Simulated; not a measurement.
# Glassy CaAl2SiO6 (120 atoms): cost and accuracy of settings

One fixed geometry of glassy CaAl2SiO6 (120 atoms) is solved on a ladder of settings. A setting counts as converged where the r.m.s. difference of forces stays under 1 % of the r.m.s. force.

Main program and level: unnamed code; Kohn-Sham DFT, PBE, PAW (set soft_2), plane waves.

**Experiments to compare with.** A Ca0.33Al0.67Si0.33O2 glass plate was measured by high-energy x-ray diffraction at 20 K and the Si-O distance was fitted in the PDF (“Polyhedral units and network connectivity in calcium aluminosilicate glasses from high-energy x-ray diffraction”, 2000, arxiv:cond-mat/0007490): nearest Si–O distance 1.6 Å; nearest Al–O distance 1.75 Å; number of O about Al 3.95; nearest Ca–O distance 2.34 Å; number of O about Ca 5.3.

Report form: the programs' logs are mostly left out.

## 1. The starting structure

The cell holds 120 atoms: 24 Al, 12 Ca, 72 O and 12 Si. Cell: a = 11.248 Å, b = 11.248 Å, c = 11.248 Å, α = 90.0°, β = 90.0°, γ = 90.0°. 120 atoms (24 Al, 12 Ca, 72 O, 12 Si) placed at random at 2.9 g/cm³, melted at 4500 K for 20 ps at fixed volume with the Morse and Coulomb pair potential with partial charges (Pedone, Malavasi, Menziani, Cormack and Segre, J. Phys. Chem. B 110, 11780 (2006)). Quenched from 4500 K to 300 K at 20 K/ps and fixed volume, held 20 ps at zero pressure.

Before any run, some limits are plain. The quench rate of 20 K/ps far exceeds what a furnace or splat quench reaches, so expect more defects and frozen-in strain than in a real sample. The network of bonds at the start is that of the classical potential that made the cell, and needn't be the one that DFT or experiment would give. Only the Γ point is sampled, in a cell whose shortest periodic width is 11 Å.

## 2. Plane-wave single point

This run is the reference for what follows, at a cutoff of 420 eV.

File input.yaml:

```yaml
crystal:
  lattice:
    - [11.24782, 0.0, 0.0]
    - [0.0, 11.24782, 0.0]
    - [0.0, 0.0, 11.24782]
  atoms:
    - { symbol: Al, position: [0.52514, 0.70291, 0.72726] }
    - { symbol: Al, position: [0.72908, 0.96114, 0.96148] }
    - { symbol: Al, position: [0.47548, 0.2837, 0.41708] }
    - { symbol: Al, position: [0.33028, 0.40784, 0.82371] }
    - { symbol: Al, position: [0.27521, 0.10094, 0.44572] }
    - { symbol: Al, position: [0.06492, 0.48697, 0.89818] }
    - { symbol: Al, position: [0.9747, 0.94059, 0.12287] }
    - { symbol: Al, position: [0.63957, 0.73753, 0.12526] }
    - { symbol: Al, position: [0.7168, 0.02872, 0.53308] }
    - { symbol: Al, position: [0.92675, 0.86426, 0.55433] }
    - { symbol: Al, position: [0.58928, 0.52677, 0.37713] }
    - { symbol: Al, position: [0.12229, 0.37261, 0.10266] }
    - { symbol: Al, position: [0.86373, 0.59384, 0.47252] }
    - { symbol: Al, position: [0.67589, 0.3111, 0.18274] }
    - { symbol: Al, position: [0.51139, 0.47125, 0.6142] }
    - { symbol: Al, position: [0.85518, 0.72788, 0.9474] }
    - { symbol: Al, position: [0.86799, 0.1158, 0.30714] }
    - { symbol: Al, position: [0.09288, 0.68616, 0.08117] }
    - { symbol: Al, position: [0.73105, 0.52885, 0.99] }
    - { symbol: Al, position: [0.74108, 0.87222, 0.7401] }
    - { symbol: Al, position: [0.26373, 0.4458, 0.31433] }
    - { symbol: Al, position: [0.13794, 0.11031, 0.19559] }
    - { symbol: Al, position: [0.90938, 0.51369, 0.16138] }
    - { symbol: Al, position: [0.71471, 0.15144, 0.76909] }
    - { symbol: Ca, position: [0.19312, 0.3604, 0.5972] }
    - { symbol: Ca, position: [0.43823, 0.1737, 0.68017] }
    - { symbol: Ca, position: [0.75828, 0.32463, 0.50203] }
    - { symbol: Ca, position: [0.62686, 0.0205, 0.22809] }
    - { symbol: Ca, position: [0.0582, 0.88776, 0.85398] }
    - { symbol: Ca, position: [0.30908, 0.91223, 0.15516] }
    - { symbol: Ca, position: [0.39187, 0.23006, 0.16709] }
    - { symbol: Ca, position: [0.19011, 0.90228, 0.61922] }
    - { symbol: Ca, position: [0.88288, 0.22386, 0.03885] }
    - { symbol: Ca, position: [0.29332, 0.63404, 0.58182] }
    - { symbol: Ca, position: [0.38561, 0.54644, 0.04442] }
    - { symbol: Ca, position: [0.19169, 0.15343, 0.90788] }
    - { symbol: O, position: [0.37846, 0.46476, 0.68847] }
    - { symbol: O, position: [0.98588, 0.11269, 0.22109] }
    - { symbol: O, position: [0.58479, 0.01386, 0.00606] }
    - { symbol: O, position: [0.11871, 0.99306, 0.08022] }
    - { symbol: O, position: [0.86136, 0.01007, 0.02945] }
    - { symbol: O, position: [0.55257, 0.33584, 0.54783] }
    - { symbol: O, position: [0.83526, 0.61361, 0.06292] }
    - { symbol: O, position: [0.8984, 0.61659, 0.27936] }
    - { symbol: O, position: [0.98021, 0.24611, 0.6549] }
    - { symbol: O, position: [0.78938, 0.40741, 0.10382] }
    - { symbol: O, position: [0.92237, 0.2471, 0.39995] }
    - { symbol: O, position: [0.26843, 0.27689, 0.76801] }
    - { symbol: O, position: [0.43187, 0.3743, 0.92785] }
    - { symbol: O, position: [0.51743, 0.16113, 0.32154] }
    - { symbol: O, position: [0.39413, 0.86388, 0.97155] }
    - { symbol: O, position: [0.58732, 0.2234, 0.83394] }
    - { symbol: O, position: [0.4312, 0.01713, 0.81219] }
    - { symbol: O, position: [0.74268, 0.78011, 0.24175] }
    - { symbol: O, position: [0.76768, 0.03515, 0.38876] }
    - { symbol: O, position: [0.71701, 0.56225, 0.4527] }
    - { symbol: O, position: [0.2366, 0.46788, 0.16539] }
    - { symbol: O, position: [0.99333, 0.39583, 0.23006] }
    - { symbol: O, position: [0.13047, 0.7197, 0.22032] }
    - { symbol: O, position: [0.51385, 0.84328, 0.41516] }
    - { symbol: O, position: [0.8627, 0.83032, 0.82916] }
    - { symbol: O, position: [0.78883, 0.40482, 0.69415] }
    - { symbol: O, position: [0.61643, 0.56813, 0.69062] }
    - { symbol: O, position: [0.23266, 0.06332, 0.30131] }
    - { symbol: O, position: [0.83169, 0.23273, 0.83926] }
    - { symbol: O, position: [0.87106, 0.61811, 0.64698] }
    - { symbol: O, position: [0.23548, 0.70726, 0.99934] }
    - { symbol: O, position: [0.21356, 0.47287, 0.89078] }
    - { symbol: O, position: [0.72077, 0.81865, 0.01009] }
    - { symbol: O, position: [0.93864, 0.88255, 0.25797] }
    - { symbol: O, position: [0.60892, 0.60521, 0.05039] }
    - { symbol: O, position: [0.54712, 0.6374, 0.28103] }
    - { symbol: O, position: [0.48355, 0.55418, 0.48711] }
    - { symbol: O, position: [0.24542, 0.81976, 0.80077] }
    - { symbol: O, position: [0.72874, 0.01176, 0.8182] }
    - { symbol: O, position: [0.44126, 0.78178, 0.61511] }
    - { symbol: O, position: [0.7585, 0.1847, 0.20224] }
    - { symbol: O, position: [0.52535, 0.8324, 0.18837] }
    [... 36 atom lines left out ...]
    - { symbol: Si, position: [0.04367, 0.11664, 0.62211] }
    - { symbol: Si, position: [0.56841, 0.32232, 0.93386] }
    - { symbol: Si, position: [0.8645, 0.7685, 0.29527] }
    - { symbol: Si, position: [0.76061, 0.5486, 0.72404] }
    - { symbol: Si, position: [0.3216, 0.76215, 0.89683] }
    - { symbol: Si, position: [0.4836, 0.76196, 0.30334] }
kpoints:
  mp_grid: { grid: [1, 1, 1] }
hamiltonian:
  xc: pbe
scf:
  occupations: { method: fixed }
output:
  forces: true
  stress: true
  populations: true
  dos:
    method: { smearing: { sigma: 0.15 } }
    de: 0.1
    projected: { site_lists: { Al: [Al], Ca: [Ca], O: [O], Si: [Si] } }
  eigenvalues: true
  write_density: true
  write_potential: true
  volumetric_format: npy
```

Command:

```bash
$ dft run input.yaml --threads 8 --pin off --max-ram 15872MiB --backend cpu --events-out ev --progress --plain --runs-dir out
```

Wall time 14 s (8 threads of Intel Xeon Platinum 8259CL at 2.50GHz (Skylake/Cascade Lake), shared host); peak memory 2.2 GiB; 94 s of CPU time.

The run gave:

```
free energy                                      : -83343.5533 eV
free energy per atom                             : -694.5296 eV/atom
SCF cycles                                       : 9
pressure                                         : 8.868 GPa
r.m.s. force component                           : 1.249 eV/Å
longest force                                    : 7.813 eV/Å
Fermi energy                                     : 5.925 eV
gap (highest filled to lowest empty level) : 3.454 eV
spilling of the projection                       : 0.01191
```

The r.m.s. force component of 1.2 eV/Å and the pressure of 8.9 GPa set the scale for the differences below.

## 3. Functional PBEsol

PBEsol restores the gradient expansion of exchange for slowly varying densities and usually gives shorter bonds in solids than PBE.

This step: Kohn-Sham DFT, PBEsol, PAW (set soft_2), plane waves.

input.yaml, the sections that differ from step 2:

```yaml
hamiltonian:
  xc: pbesol
output:
  forces: true
  stress: true
  populations: true
  dos:
    method: { smearing: { sigma: 0.08 } }
    de: 0.1
    projected: { site_lists: { Al: [Al], Ca: [Ca], O: [O], Si: [Si] } }
  eigenvalues: true
# crystal, kpoints, scf: as in step 2
```

It took 13 s on 8 threads; peak memory 2.2 GiB.

Forces differ from the reference by 35 meV/Å r.m.s., 2.8 % of their size; the pressure by -3.7 GPa and the gap by -0.11 eV.

## 4. Cutoff 500 eV

The basis is enlarged, to see how much basis error the reference still holds. It goes from 420 to 500 eV.

This step: Kohn-Sham DFT, PBE, PAW (set soft_2), plane waves.

Edit input.yaml of step 3 so:

```diff
@@ -10,3 +10,3 @@
 hamiltonian:
-  xc: pbesol
+  xc: pbe
 scf:
@@ -22 +22,3 @@
   eigenvalues: true
+basis:
+  ecutwfc: "500 eV"
```

Elapsed: 16 s, on 8 threads; peak memory 2.8 GiB; 1.8 min of CPU time.

Forces differ from the reference by 0.66 meV/Å r.m.s., 0.052 % of their size, well within a tolerance of 1 %; the energy by -3.0 meV/atom.

## 5. Cutoff 350 eV

The basis is cut, and this run measures the price in accuracy. It goes from 420 to 350 eV.

Edit input.yaml of step 4 so:

```diff
@@ -18,3 +18,3 @@
   dos:
-    method: { smearing: { sigma: 0.08 } }
+    method: { smearing: { sigma: 0.1 } }
     de: 0.1
@@ -23,2 +23,2 @@
 basis:
-  ecutwfc: "500 eV"
+  ecutwfc: "350 eV"
```

Run time: 11 s. Hardware: 8 threads; peak memory 1.8 GiB.

The program notes that the cutoff lies under the one recommended for these potentials.

Forces differ from the reference by 8.1 meV/Å r.m.s., 0.64 % of their size, within a tolerance of 1 %; the energy by +51 meV/atom, the pressure by -0.083 GPa and the gap by -0.0092 eV.

## 6. Functional HSE06

HSE06 mixes in a quarter of exact exchange at short range, which counters self-interaction, at a higher cost.

This step: Kohn-Sham DFT, HSE06, PAW (set soft_2), plane waves.

input.yaml, the sections that differ from step 5:

```yaml
hamiltonian:
  xc: hse06
output:
  forces: true
  stress: true
  populations: true
  dos:
    method: { smearing: { sigma: 0.08 } }
    de: 0.1
    projected: { site_lists: { Al: [Al], Ca: [Ca], O: [O], Si: [Si] } }
  eigenvalues: true
# crystal, kpoints, scf: as in step 5
# basis: removed
```

It took 3.1 min on 8 threads; peak memory 5.6 GiB; 22 min of CPU time.

The program notes that the exchange threshold is loose for the stress and the SCF threshold is loose for the stress.

Forces differ from the reference by 152 meV/Å r.m.s., 12 % of their size; the pressure by -4.8 GPa and the gap by +1.6 eV. It took 3.1 min and 16 cycles; the reference's time can't be set against it, since the two runs asked for unlike analyses.

The run gave:

```
free energy                                      : -83362.9656 eV
free energy per atom                             : -694.6914 eV/atom
SCF cycles                                       : 16
pressure                                         : 4.043 GPa
r.m.s. force component                           : 1.202 eV/Å
longest force                                    : 7.383 eV/Å
Fermi energy                                     : 4.72 eV
gap (highest filled to lowest empty level) : 5.099 eV
spilling of the projection                       : 0.01158
```

Length of the force by element and coordination:

```csv
element,coordination,atoms,mean length of the force (eV/Å),spread,least,most
Al,all,24,1.94,0.762,0.541,3.45
Al,4,16,1.99,0.836,0.541,3.45
Al,5,7,1.96,0.507,1.05,2.73
Al,6,1,0.988,0,0.988,0.988
Ca,all,12,0.731,0.338,0.331,1.50
Ca,5,2,0.396,0.0579,0.338,0.454
Ca,6,6,0.652,0.249,0.331,0.989
Ca,7,4,1.02,0.319,0.606,1.50
O,all,72,1.64,1.12,0.252,7.38
O,2,8,1.93,1.08,0.886,4.44
O,3,46,1.52,0.848,0.308,4.61
O,4,17,1.84,1.64,0.252,7.38
O,5,1,1.08,0,1.08,1.08
Si,all,12,2.82,1.57,1.29,6.82
```

Löwdin charges by element and coordination (they lack the spilled electrons, 0.065 e an atom on average):

```csv
element,coordination,atoms,mean charge (e),spread,least,most
Al,all,24,1.34,0.0487,1.23,1.41
Al,4,16,1.34,0.0559,1.23,1.41
Al,5,7,1.34,0.0309,1.28,1.36
Al,6,1,1.33,0,1.33,1.33
Ca,all,12,1.81,0.0139,1.78,1.82
Ca,5,2,1.81,0.0011,1.81,1.81
Ca,6,6,1.80,0.0172,1.78,1.82
Ca,7,4,1.81,0.0114,1.79,1.82
O,all,72,-0.931,0.0776,-1.18,-0.771
O,2,8,-0.896,0.0566,-1.02,-0.834
O,3,46,-0.917,0.0673,-1.10,-0.771
O,4,17,-0.981,0.0877,-1.18,-0.840
O,5,1,-1.02,0,-1.02,-1.02
Si,all,12,1.75,0.0386,1.69,1.83
```

Density of states as counts of states in windows of 1 eV (from the Fermi level), total and the larger projections:

```csv
from (eV),to (eV),total,O p,O s
-18,-17,19.3,0.1,15.6
-17,-16,2.0,0.0,1.6
-16,-11,0.0,0.0,0.0
-11,-10,1.9,1.3,0.1
-10,-9,4.1,2.8,0.2
-9,-8,13.8,9.9,0.7
-8,-7,12.9,9.8,0.3
-7,-6,33.3,25.9,0.8
-6,-5,44.0,35.1,1.1
-5,-4,61.1,51.6,1.3
-4,-3,70.5,63.0,1.1
-3,-2,78.0,72.5,0.7
-2,-1,71.1,67.5,0.4
-1,0,39.4,37.6,0.2
0,1,1.9,1.8,0.0
1,4,0.0,0.0,0.0
4,5,0.1,0.0,0.0
```

The curve was stored every 0.100 eV, coarse against its broadening of 0.08 eV, so these counts are rough.

With fixed occupations the program's Fermi level is the highest filled level; weight inside the gap is the broadening of levels at its edges.

Between -26 and -18 eV lie 195 more states.

The levels nearest the highest filled one (over half full), pooled over k-points and spins:

```csv
level less the highest filled one (eV),occupation
-0.297,2
-0.213,2
-0.131,2
-0.0705,2
-0.0564,2
0,2
5.10,0
6.13,0
6.25,0
6.38,0
6.57,0
6.73,0
```

## 7. Dispersion D3(BJ)+ATM

Semilocal functionals miss long-range dispersion, so a term for it is added. Such a term doesn't depend on the density, so the levels stay.

This step: Kohn-Sham DFT, PBE+D3(BJ) with three-body term, PAW (set soft_2), plane waves.

Edit input.yaml of step 6 so:

```diff
@@ -10,3 +10,4 @@
 hamiltonian:
-  xc: hse06
+  xc: pbe
+  dispersion: d3bjatm
 scf:
@@ -16,3 +17,3 @@
   stress: true
-  populations: true
+  populations: intrinsic
   dos:
```

Run time: 13 s. Hardware: 8 threads; peak memory 2.2 GiB.

Forces differ from the reference by 5.7 meV/Å r.m.s., 0.46 % of their size; the pressure by -2.4 GPa.

## 8. Norm-conserving potentials (1240 eV)

Another set of potentials is tried, to see how much of the result hangs on them. Both sets freeze the same number of core electrons. Besides, the cutoff goes from 420 to 1240 eV.

This step: Kohn-Sham DFT, PBE, norm-conserving pseudopotentials, plane waves.

input.yaml, the sections that differ from step 7:

```yaml
hamiltonian:
  xc: pbe
  pseudopotentials: { kind: nc }
output:
  forces: true
  stress: true
  populations: true
  dos:
    method: { smearing: { sigma: 0.1 } }
    de: 0.1
    projected: { site_lists: { Al: [Al], Ca: [Ca], O: [O], Si: [Si] } }
  eigenvalues: true
# crystal, kpoints, scf: as in step 7
```

It took 60 s on 8 threads; peak memory 7.8 GiB.

Forces differ from the reference by 15 meV/Å r.m.s., 1.2 % of their size; the pressure by -0.092 GPa and the gap by -0.0076 eV. It took 60 s and 13 cycles; the reference's time can't be set against it, since the two runs asked for unlike analyses.

## 9. A run with a doubtful setting

A doubtful change is made on purpose, to see how the program answers.

This step: Kohn-Sham DFT, PBE, PAW (set soft_2), plane waves.

input.yaml, the sections that differ from step 8:

```yaml
hamiltonian:
  xc: pbe
scf:
  occupations: { method: fixed }
  mixing_beta: 60
  max_iter: 100
output:
  forces: true
# crystal, kpoints: as in step 8
```

Run time: 0.03 s. Hardware: 8 threads; peak memory 0.03 GiB.

The run ended with an error.

The program's message: “Error: YAML parse error: error: line 133 column 3: unknown field `mixing_beta`, expected one of max_iter, algorithm, n_extra_bands, self_checks, convergence, lower_state_search, omitted_lower_state_ch …”

The fault in the input: a keyword of another program (scf.mixing_beta = 60). The fix is to take the foreign keyword out.

## 10. Another setting: crystal.symmetry.detect = false and hamiltonian.dispersion = "d4"

Changed here: crystal.symmetry.detect = false and hamiltonian.dispersion = "d4".

This step: Kohn-Sham DFT, PBE+D4, PAW (set soft_2), plane waves.

File input.yaml:

```yaml
crystal:
  lattice:
    - [11.24782, 0.0, 0.0]
    - [0.0, 11.24782, 0.0]
    - [0.0, 0.0, 11.24782]
  atoms:
    [... the 120 atom lines of step 2 ...]
  symmetry: { detect: false }
kpoints:
  mp_grid: { grid: [1, 1, 1], shift: [0.0, 0.0, 0.0] }
hamiltonian:
  xc: pbe
  dispersion: d4
scf:
  occupations: { method: fixed }
output:
  forces: true
  stress: true
  populations: true
  dos:
    method: { smearing: { sigma: 0.15 } }
    de: 0.1
    projected: { site_lists: { Al: [Al], Ca: [Ca], O: [O], Si: [Si] } }
  eigenvalues: true
```

It took 13 s on 8 threads; peak memory 2.2 GiB; 91 s of CPU time.

The program notes that the dispersion model switches parameters near this geometry.

Forces differ from the reference by 12 meV/Å r.m.s., 1.00 % of their size; the pressure by -2.6 GPa. The program warns that the dispersion model switches parameters near this geometry, so part of the change in forces and pressure may be an artefact.

## 11. Cost against change

Each row is set against the plane-wave reference (Kohn-Sham DFT, PBE, PAW (set soft_2), plane waves; r.m.s. force component 1.25 eV/Å). Energies are set beside the reference only for runs with its functional, potentials and electron count. The program adds a Pulay correction for the finite basis to its stress, so pressure follows the cutoff otherwise than in a code without one. Times are for 8 threads of Intel Xeon Platinum 8259CL at 2.50GHz (Skylake/Cascade Lake), shared host. The reference's time includes grids, which some other runs skip.

```csv
run,"Δ force, r.m.s. (meV/Å)",share of r.m.s. force (%),Δ energy (meV/atom),Δ pressure (GPa),Δ gap (eV),cycles,time,host memory (GiB)
reference,-,-,-,-,-,9,14 s,2.2
functional PBEsol,35.0,2.80,-,-3.75,-0.107,10,13 s,2.2
cutoff 500 eV,0.656,0.0525,-3.04,0.0129,7.0e-4,9,16 s,2.8
cutoff 350 eV,8.05,0.644,50.9,-0.0832,-0.0092,10,11 s,1.8
functional HSE06,152,12.2,-,-4.83,1.64,16,3.1 min,5.6
dispersion D3(BJ)+ATM,5.70,0.456,-,-2.36,0,9,13 s,2.2
norm-conserving potentials (1240 eV),14.8,1.18,-,-0.0917,-0.0076,13,60 s,7.8
crystal.symmetry.detect = false and hamiltonian.dispersion = "d4" ‡,12.5,0.997,-,-2.65,0,9,13 s,2.2
```

‡ The program warns that the dispersion model switches parameters near this geometry, so part of these differences may be an artefact.

(Continued in part 2 of 2.)

[Logs are printed without paths, hosts, clocks, repeated set-up lines and the standing remarks that a program may print on its own settings, such as how far it seeks lower states.]

[Hosts, paths, dates, database ids (printed as entryN), source tags and the programs' standing remarks are cut or masked in the printed files.]
